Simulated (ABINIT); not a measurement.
## LiF (Griceite): G0W0 in ABINIT against the wavefunction cutoff in GW

How does the gap of LiF (Griceite) converge in the wavefunction cutoff in GW?

Method: LDA and many-body steps on it, plane waves, in ABINIT 10.8.3.

### 1. The structure

The structure is cubic, space group Fm-3m (No. 225). Conventional cell: a = 4.028 Å, b = 4.028 Å, c = 4.028 Å, α = 90.00°, β = 90.00°, γ = 90.00°. Nearest to Li lie 6 F at 2.01 Å. Nearest to F lie 6 Li at 2.01 Å. Farther neighbours and most contacts between anions are not listed.

The cell and positions come from the Crystallography Open Database and are kept as given unless a step says otherwise.

### 2. Screening, 6×6×6 mesh, 17 bands, screening to 130.6 eV

This step: ABINIT 10.8.3; RPA screening on LDA, plane waves, norm-conserving pseudopotentials.

The RPA dielectric matrix is built and inverted for each q.

Contents of run.abi:

```
acell 3*1.0 Angstrom
rprim 
  0.000000000000 2.014000000000 2.014000000000
  2.014000000000 0.000000000000 2.014000000000
  2.014000000000 2.014000000000 -0.000000000000
ntypat 2
znucl 3 9
natom 2
typat 1 2
xred 
  0.000000000000 0.000000000000 0.000000000000
  0.500000000000 0.500000000000 0.500000000000
pp_dirpath "pseudos"
pseudos "Li.upf, F.upf"
ecut 36
ngkpt 6 6 6
nshiftk 1
shiftk 0 0 0
kptopt 1
chksymbreak 0
istwfk *1
occopt 1
irdwfk 1
optdriver 3
nband 17
ecuteps 4.8
inclvkb 2
awtr 1
symchi 1
ecutwfn 10.8
indata_prefix "in"
outdata_prefix "out"
tmpdata_prefix "tmp"
```

The run is started by

```sh
> OMP_NUM_THREADS=1 mpirun -n 4 abinit run.abi > log
```

Log:

```text
.Version 10.8.3 of ABINIT. v10.8.2 released Aug 2026.

 Symmetries : space group Fm -3 m (#225); Bravais cF (face-center cubic)
[... echo of the input left out ...]
== DATASET  1 ==================================================================
-   mpi_nproc: 4, omp_nthreads: 1 (-1 if OMP is not activated)

--- !DatasetInfo
iteration_state: {dtset: 1, }
dimensions: {natom: 2, nkpt: 16, mband: 17, nsppol: 1, nspinor: 1, nspden: 1, mpw: 194, }
cutoff_energies: {ecut:  10.8, pawecutdg:  -1.0, }
electrons: {nelect:   1.00000000E+01, charge:   0.00000000E+00, occopt:   1.00000000E+00, tsmear:   1.00000000E-02, }

 SCREENING: Calculation of the susceptibility and dielectric matrices

 Based on a program developped by R.W. Godby, V. Olevano, G. Onida, and L. Reining.
 Incorporated in ABINIT by V. Olevano, G.-M. Rignanese, and M. Torrent.
.Using double precision arithmetic ; gwpc =  8

[... cell and pseudopotentials left out ...]
--------------------------------------------------------------------------------

 ==== K-mesh for the wavefunctions ====
 Number of points in the irreducible wedge :    16
[... list of points left out ...]
 Together with 48 symmetry operations and time-reversal symmetry
 yields   216 points in the full Brillouin Zone.

 ==== Q-mesh for the screening function ====
 Number of points in the irreducible wedge :    16
[... list of points left out ...]
 Together with 48 symmetry operations and time-reversal symmetry
 yields   216 points in the full Brillouin Zone.

 setmesh: FFT mesh size selected  =    15x   15x   15
          total number of points  =         3375

 vcoul_init : cutoff-mode = AUXILIARY_FUNCTION
 q-points for optical limit:   1
     1)      0.000010    0.000020    0.000030

- screening: taking advantage of time-reversal symmetry
- Maximum band index for partially occupied states nbvw = 5
- Remaining bands to be divided among processors   nbcw = 12
- Number of bands treated by each node ~3

 Number of electrons calculated from density =    9.8176; Expected =   10.0000
 average of density, n =  0.089043
 r_s =    1.3892
 omega_plasma =   28.7844 [eV]

 calculating chi0 at frequencies [eV] :
  1    0.000000E+00    0.000000E+00
  2    0.000000E+00    2.878436E+01

--------------------------------------------------------------------------------
  q-point number  1        q = ( 0.000000, 0.000000, 0.000000) [r.l.u.]
--------------------------------------------------------------------------------
[... chi0 elements left out ...]
 For q-point:  0.000010 0.000020 0.000030
  dielectric constant =   2.1071
  dielectric constant without local fields =   2.1902

  Average fulfillment of the sum rule on Im[epsilon] for q-point    1 :     21.62  [%]
[... wings left out ...]
  q-point number  2        q = ( 0.166667, 0.000000, 0.000000) [r.l.u.]
--------------------------------------------------------------------------------
[... chi0 elements left out ...]
  Average fulfillment of the sum rule on Im[epsilon] for q-point    2 :     53.15  [%]

 [... 14 further q-points ...]
```

The job ended after 2.8 s (4 MPI ranks of Arm Neoverse V1, shared host; peak memory 0.07 GiB).

This step gave:

| Property | Result |
| --- | --- |
| ε∞ with local fields, on this mesh, along the program's q direction | 2.107 |
| the same without local fields | 2.190 |
| plasma frequency | 28.78 eV |
| plane waves in the screening matrix | 59 |

Local fields lower ε∞ by 4 %.

### 3. 10.8 Ha

This step: G0W0 on LDA, plane waves, norm-conserving pseudopotentials.

run.abi, as its differences from that of step 2:

```diff
@@ -23,8 +23,15 @@
 irdwfk 1
-optdriver 3
+optdriver 4
 nband 17
+gwcalctyp 0
+ecutsigx 10.8
+symsigma 1
+nkptgw 1
+kptgw 
+  0.0000000000 0.0000000000 0.0000000000
+bdgw 
+  3 9
 ecuteps 4.8
-inclvkb 2
-awtr 1
-symchi 1
+irdscr 1
+ppmodel 1
 ecutwfn 10.8
```

Log:

```text
.Version 10.8.3 of ABINIT. v10.8.2 released Aug 2026.

 Symmetries : space group Fm -3 m (#225); Bravais cF (face-center cubic)
[... echo of the input left out ...]
== DATASET  1 ==================================================================
-   mpi_nproc: 4, omp_nthreads: 1 (-1 if OMP is not activated)

--- !DatasetInfo
iteration_state: {dtset: 1, }
dimensions: {natom: 2, nkpt: 16, mband: 17, nsppol: 1, nspinor: 1, nspden: 1, mpw: 194, }
cutoff_energies: {ecut:  10.8, pawecutdg:  -1.0, }
electrons: {nelect:   1.00000000E+01, charge:   0.00000000E+00, occopt:   1.00000000E+00, tsmear:   1.00000000E-02, }

 SIGMA: Calculation of the GW corrections

 Based on a program developped by R.W. Godby, V. Olevano, G. Onida, and L. Reining.
 Incorporated in ABINIT by V. Olevano, G.-M. Rignanese, and M. Torrent.
.Using double precision arithmetic ; gwpc =  8

[... cell and pseudopotentials left out ...]
--------------------------------------------------------------------------------

 ==== K-mesh for the wavefunctions ====
 Number of points in the irreducible wedge :    16
[... list of points left out ...]
 Together with 48 symmetry operations and time-reversal symmetry
 yields   216 points in the full Brillouin Zone.

 ==== Q-mesh for screening function ====
 Number of points in the irreducible wedge :    16
[... list of points left out ...]
 Together with 48 symmetry operations and time-reversal symmetry
 yields   216 points in the full Brillouin Zone.

 vcoul_init : cutoff-mode = AUXILIARY_FUNCTION
 q-points for optical limit:   1
     1)      0.000010    0.000020    0.000030
 setmesh: FFT mesh size selected  =    15x   15x   15
          total number of points  =         3375

 Number of electrons calculated from density =    9.8176; Expected =   10.0000
 average of density, n =  0.089043
 r_s =    1.3892
 omega_plasma =   28.7844 [eV]

 === KS Band Gaps ===
  >>>> For spin  1
   Minimum direct gap =   8.8641 [eV], located at k-point      :   0.0000  0.0000  0.0000
   Fundamental gap    =   8.8641 [eV], Top of valence bands at :   0.0000  0.0000  0.0000
                                       Bottom of conduction at :   0.0000  0.0000  0.0000
 SIGMA fundamental parameters:
 PLASMON POLE MODEL  1
 number of plane-waves for SigmaX                  169
 number of plane-waves for SigmaC and W             59
 number of plane-waves for wavefunctions           169
 number of bands                                    17
 number of independent spin polarizations            1
 number of spinorial components                      1
 number of k-points in IBZ                          16
 number of q-points in IBZ                          16
 number of symmetry operations                      48
 number of k-points in BZ                          216
 number of q-points in BZ                          216
 number of frequencies for dSigma/dE                 9
 frequency step for dSigma/dE [eV]                0.25
 number of omega for Sigma on real axis              0
 max omega for Sigma on real axis  [eV]           0.00
 zcut for avoiding poles [eV]                     0.10

 EPSILON^-1 parameters (SCR file):
 dimension of the eps^-1 matrix on file             59
 dimension of the eps^-1 matrix used                59
 number of plane-waves for wavefunctions           169
 number of bands                                    17
 number of q-points in IBZ                          16
 number of frequencies                               2
 number of real frequencies                          1
 number of imag frequencies                          1

 matrix elements of self-energy operator (all in [eV])

 Perturbative Calculation

--- !SelfEnergy_ee
iteration_state: {dtset: 1, }
kpoint     : [   0.000,    0.000,    0.000, ]
spin       : 1
KS_gap     :    8.864
QP_gap     :   13.232
Delta_QP_KS:    4.368
data: !SigmaeeData |
     Band     E0 <VxcDFT>   SigX SigC(E0)      Z dSigC/dE  Sig(E)    E-E0       E
        3  -1.366 -20.889 -27.293   4.335   0.843  -0.186 -22.634  -1.745  -3.110
        4  -1.366 -20.889 -27.293   4.335   0.843  -0.186 -22.634  -1.745  -3.110
        5  -1.366 -20.889 -27.293   4.335   0.843  -0.186 -22.634  -1.745  -3.110
        6   7.499 -11.671  -5.979  -2.749   0.891  -0.122  -9.048   2.624  10.122
        7  22.133 -10.540  -2.803  -3.464   0.876  -0.141  -6.796   3.744  25.877
        8  22.133 -10.540  -2.803  -3.464   0.876  -0.141  -6.796   3.744  25.877
        9  22.133 -10.540  -2.803  -3.464   0.876  -0.141  -6.796   3.744  25.877

== END DATASET(S) ==============================================================
================================================================================

 -outvars: echo values of variables after computation  --------
           etotal      0.0000000000E+00
            nband          17
             nkpt          16
          spgroup         225
 [... the other variables as echoed above ...]

 Calculation completed.
```

Run time: 1.8 s. Hardware: 4 MPI ranks; peak memory 0.07 GiB; 6.8 s of CPU time.

This step gave:

```yaml
g0w0_gap_on_the_points_computed: 13.23 eV
starting_gap_on_the_mesh: 8.864 eV
k_of_the_valence_top: 0, 0, 0
k_of_the_conduction_bottom: 0, 0, 0
z_at_the_valence_top: 0.843
z_at_the_conduction_bottom: 0.891
least_direct_g0w0_gap_on_the_computed_points: 13.23 eV
```

### 4. Screening, 6×6×6 mesh, 17 bands, screening to 130.6 eV

This step: RPA screening on LDA, plane waves, norm-conserving pseudopotentials.

run.abi, as its differences from that of step 3:

```diff
@@ -23,16 +23,9 @@
 irdwfk 1
-optdriver 4
+optdriver 3
 nband 17
-gwcalctyp 0
-ecutsigx 10.8
-symsigma 1
-nkptgw 1
-kptgw 
-  0.0000000000 0.0000000000 0.0000000000
-bdgw 
-  3 9
 ecuteps 4.8
-irdscr 1
-ppmodel 1
-ecutwfn 10.8
+inclvkb 2
+awtr 1
+symchi 1
+ecutwfn 18
 indata_prefix "in"
```

Log:

```text
.Version 10.8.3 of ABINIT. v10.8.2 released Aug 2026.

 Symmetries : space group Fm -3 m (#225); Bravais cF (face-center cubic)
[... echo of the input left out ...]
== DATASET  1 ==================================================================
-   mpi_nproc: 4, omp_nthreads: 1 (-1 if OMP is not activated)

--- !DatasetInfo
iteration_state: {dtset: 1, }
dimensions: {natom: 2, nkpt: 16, mband: 17, nsppol: 1, nspinor: 1, nspden: 1, mpw: 419, }
cutoff_energies: {ecut:  18.0, pawecutdg:  -1.0, }
electrons: {nelect:   1.00000000E+01, charge:   0.00000000E+00, occopt:   1.00000000E+00, tsmear:   1.00000000E-02, }

 SCREENING: Calculation of the susceptibility and dielectric matrices

 Based on a program developped by R.W. Godby, V. Olevano, G. Onida, and L. Reining.
 Incorporated in ABINIT by V. Olevano, G.-M. Rignanese, and M. Torrent.
.Using double precision arithmetic ; gwpc =  8

[... cell and pseudopotentials left out ...]
--------------------------------------------------------------------------------

 ==== K-mesh for the wavefunctions ====
 Number of points in the irreducible wedge :    16
[... list of points left out ...]
 Together with 48 symmetry operations and time-reversal symmetry
 yields   216 points in the full Brillouin Zone.

 ==== Q-mesh for the screening function ====
 Number of points in the irreducible wedge :    16
[... list of points left out ...]
 Together with 48 symmetry operations and time-reversal symmetry
 yields   216 points in the full Brillouin Zone.

 setmesh: FFT mesh size selected  =    15x   15x   15
          total number of points  =         3375

 vcoul_init : cutoff-mode = AUXILIARY_FUNCTION
 q-points for optical limit:   1
     1)      0.000010    0.000020    0.000030

- screening: taking advantage of time-reversal symmetry
- Maximum band index for partially occupied states nbvw = 5
- Remaining bands to be divided among processors   nbcw = 12
- Number of bands treated by each node ~3

 Number of electrons calculated from density =    9.9789; Expected =   10.0000
 average of density, n =  0.090506
 r_s =    1.3817
 omega_plasma =   29.0199 [eV]

 calculating chi0 at frequencies [eV] :
  1    0.000000E+00    0.000000E+00
  2    0.000000E+00    2.901986E+01

--------------------------------------------------------------------------------
  q-point number  1        q = ( 0.000000, 0.000000, 0.000000) [r.l.u.]
--------------------------------------------------------------------------------
[... chi0 elements left out ...]
 For q-point:  0.000010 0.000020 0.000030
  dielectric constant =   2.0318
  dielectric constant without local fields =   2.1125

  Average fulfillment of the sum rule on Im[epsilon] for q-point    1 :     22.19  [%]
[... wings left out ...]
  q-point number  2        q = ( 0.166667, 0.000000, 0.000000) [r.l.u.]
--------------------------------------------------------------------------------
[... chi0 elements left out ...]
  Average fulfillment of the sum rule on Im[epsilon] for q-point    2 :     52.05  [%]

 [... 14 further q-points ...]
```

Elapsed: 2.9 s, on 4 MPI ranks; peak memory 0.07 GiB; 11 s of CPU time.

This step gave:

- ε∞ with local fields, on this mesh, along the program's q direction: 2.032
- the same without local fields: 2.112
- plasma frequency: 29.02 eV
- plane waves in the screening matrix: 59

### 5. 18 Ha

The self-energy is evaluated for the states that the input lists, and the levels follow from it, in one-shot runs by the linearised quasiparticle equation.

This step: G0W0 on LDA, plane waves, norm-conserving pseudopotentials.

run.abi, as its differences from that of step 4:

```diff
@@ -23,8 +23,15 @@
 irdwfk 1
-optdriver 3
+optdriver 4
 nband 17
+gwcalctyp 0
+ecutsigx 18
+symsigma 1
+nkptgw 1
+kptgw 
+  0.0000000000 0.0000000000 0.0000000000
+bdgw 
+  3 9
 ecuteps 4.8
-inclvkb 2
-awtr 1
-symchi 1
+irdscr 1
+ppmodel 1
 ecutwfn 18
```

Log:

```text
.Version 10.8.3 of ABINIT. v10.8.2 released Aug 2026.

 Symmetries : space group Fm -3 m (#225); Bravais cF (face-center cubic)
[... echo of the input left out ...]
== DATASET  1 ==================================================================
-   mpi_nproc: 4, omp_nthreads: 1 (-1 if OMP is not activated)

--- !DatasetInfo
iteration_state: {dtset: 1, }
dimensions: {natom: 2, nkpt: 16, mband: 17, nsppol: 1, nspinor: 1, nspden: 1, mpw: 419, }
cutoff_energies: {ecut:  18.0, pawecutdg:  -1.0, }
electrons: {nelect:   1.00000000E+01, charge:   0.00000000E+00, occopt:   1.00000000E+00, tsmear:   1.00000000E-02, }

 SIGMA: Calculation of the GW corrections

 Based on a program developped by R.W. Godby, V. Olevano, G. Onida, and L. Reining.
 Incorporated in ABINIT by V. Olevano, G.-M. Rignanese, and M. Torrent.
.Using double precision arithmetic ; gwpc =  8

[... cell and pseudopotentials left out ...]
--------------------------------------------------------------------------------

 ==== K-mesh for the wavefunctions ====
 Number of points in the irreducible wedge :    16
[... list of points left out ...]
 Together with 48 symmetry operations and time-reversal symmetry
 yields   216 points in the full Brillouin Zone.

 ==== Q-mesh for screening function ====
 Number of points in the irreducible wedge :    16
[... list of points left out ...]
 Together with 48 symmetry operations and time-reversal symmetry
 yields   216 points in the full Brillouin Zone.

 vcoul_init : cutoff-mode = AUXILIARY_FUNCTION
 q-points for optical limit:   1
     1)      0.000010    0.000020    0.000030
 setmesh: FFT mesh size selected  =    24x   24x   24
          total number of points  =        13824

 Number of electrons calculated from density =    9.9789; Expected =   10.0000
[...]
number of q-points in BZ                          216
 number of frequencies for dSigma/dE                 9
 frequency step for dSigma/dE [eV]                0.25
 number of omega for Sigma on real axis              0
 max omega for Sigma on real axis  [eV]           0.00
 zcut for avoiding poles [eV]                     0.10

 EPSILON^-1 parameters (SCR file):
 dimension of the eps^-1 matrix on file             59
 dimension of the eps^-1 matrix used                59
 number of plane-waves for wavefunctions           411
 number of bands                                    17
 number of q-points in IBZ                          16
 number of frequencies                               2
 number of real frequencies                          1
 number of imag frequencies                          1

 matrix elements of self-energy operator (all in [eV])

 Perturbative Calculation

--- !SelfEnergy_ee
iteration_state: {dtset: 1, }
kpoint     : [   0.000,    0.000,    0.000, ]
spin       : 1
KS_gap     :    8.864
QP_gap     :   13.496
Delta_QP_KS:    4.632
data: !SigmaeeData |
     Band     E0 <VxcDFT>   SigX SigC(E0)      Z dSigC/dE  Sig(E)    E-E0       E
        3  -1.366 -22.512 -30.112   4.951   0.828  -0.208 -24.704  -2.192  -3.558
        4  -1.366 -22.512 -30.112   4.951   0.828  -0.208 -24.704  -2.192  -3.558
        5  -1.366 -22.512 -30.112   4.951   0.828  -0.208 -24.704  -2.192  -3.558
        6   7.499 -12.127  -6.658  -2.730   0.891  -0.123  -9.687   2.439   9.938
        7  22.133 -10.760  -3.069  -3.471   0.885  -0.129  -7.024   3.737  25.870
        8  22.133 -10.760  -3.069  -3.471   0.885  -0.129  -7.024   3.737  25.870
        9  22.133 -10.760  -3.069  -3.471   0.885  -0.129  -7.024   3.737  25.870

== END DATASET(S) ==============================================================
================================================================================

 -outvars: echo values of variables after computation  --------
           etotal      0.0000000000E+00
            nband          17
             nkpt          16
          spgroup         225
 [... the other variables as echoed above ...]

 Calculation completed.
```

It took 1.9 s on 4 MPI ranks; peak memory 0.09 GiB; 7.2 s of CPU time.

This step gave:

| Property | Result |
| --- | --- |
| G0W0 gap on the points computed | 13.50 eV |
| starting gap on the mesh | 8.864 eV |
| k of the valence top | 0, 0, 0 |
| k of the conduction bottom | 0, 0, 0 |
| Z at the valence top | 0.828 |
| Z at the conduction bottom | 0.891 |
| least direct G0W0 gap on the computed points | 13.50 eV |

The gap on the mesh goes from 8.86 eV to 13.50 eV, a correction of +4.63 eV.

### 6. Screening, 6×6×6 mesh, 17 bands, screening to 130.6 eV

This step: RPA screening on LDA, plane waves, norm-conserving pseudopotentials.

run.abi, as its differences from that of step 5:

```diff
@@ -23,16 +23,9 @@
 irdwfk 1
-optdriver 4
+optdriver 3
 nband 17
-gwcalctyp 0
-ecutsigx 18
-symsigma 1
-nkptgw 1
-kptgw 
-  0.0000000000 0.0000000000 0.0000000000
-bdgw 
-  3 9
 ecuteps 4.8
-irdscr 1
-ppmodel 1
-ecutwfn 18
+inclvkb 2
+awtr 1
+symchi 1
+ecutwfn 27
 indata_prefix "in"
```

Log:

```text
.Version 10.8.3 of ABINIT. v10.8.2 released Aug 2026.

 Symmetries : space group Fm -3 m (#225); Bravais cF (face-center cubic)
[... echo of the input left out ...]
== DATASET  1 ==================================================================
-   mpi_nproc: 4, omp_nthreads: 1 (-1 if OMP is not activated)

--- !DatasetInfo
iteration_state: {dtset: 1, }
dimensions: {natom: 2, nkpt: 16, mband: 17, nsppol: 1, nspinor: 1, nspden: 1, mpw: 754, }
cutoff_energies: {ecut:  27.0, pawecutdg:  -1.0, }
[...]
--------------------------------------------------------------------------------
[... chi0 elements left out ...]
 For q-point:  0.000010 0.000020 0.000030
  dielectric constant =   2.0104
  dielectric constant without local fields =   2.0897

  Average fulfillment of the sum rule on Im[epsilon] for q-point    1 :     22.30  [%]
[... wings left out ...]
  q-point number  2        q = ( 0.166667, 0.000000, 0.000000) [r.l.u.]
--------------------------------------------------------------------------------
[... chi0 elements left out ...]
  Average fulfillment of the sum rule on Im[epsilon] for q-point    2 :     52.09  [%]

 [... 14 further q-points ...]
```

Elapsed: 4.3 s, on 4 MPI ranks; peak memory 0.31 GiB; 17 s of CPU time.

Numbers from this step:

```
ε∞ with local fields, on this mesh, along the program's q direction : 2.010
the same without local fields                                       : 2.090
plasma frequency                                                    : 29.05 eV
plane waves in the screening matrix                                 : 59
```

[end of part 1 of 2]

[Paths, hosts, dates, memory and timing lines, banners, echoed tables and standing remarks are left out of the program output.]

[Logs are printed without paths, hosts, clocks, repeated set-up lines and the standing remarks that a program may print on its own settings, such as how far it seeks lower states.]

[Runs of the session that timed out or met a known fault of the program may be left out.]

[Hosts, paths, dates, database ids (printed as entryN), source tags and the programs' standing remarks are cut or masked in the printed files.]

[G0W0 gaps are taken among the corrected bands and points alone; a level outside them can change the order at an edge.]

[Where the unnamed code stands beside ABINIT at settings called matched, ABINIT's density can come from a denser mesh and the files from another edition; pairs whose starting gaps differed by over 0.03 eV were left out, so agreement reads better than it is.]
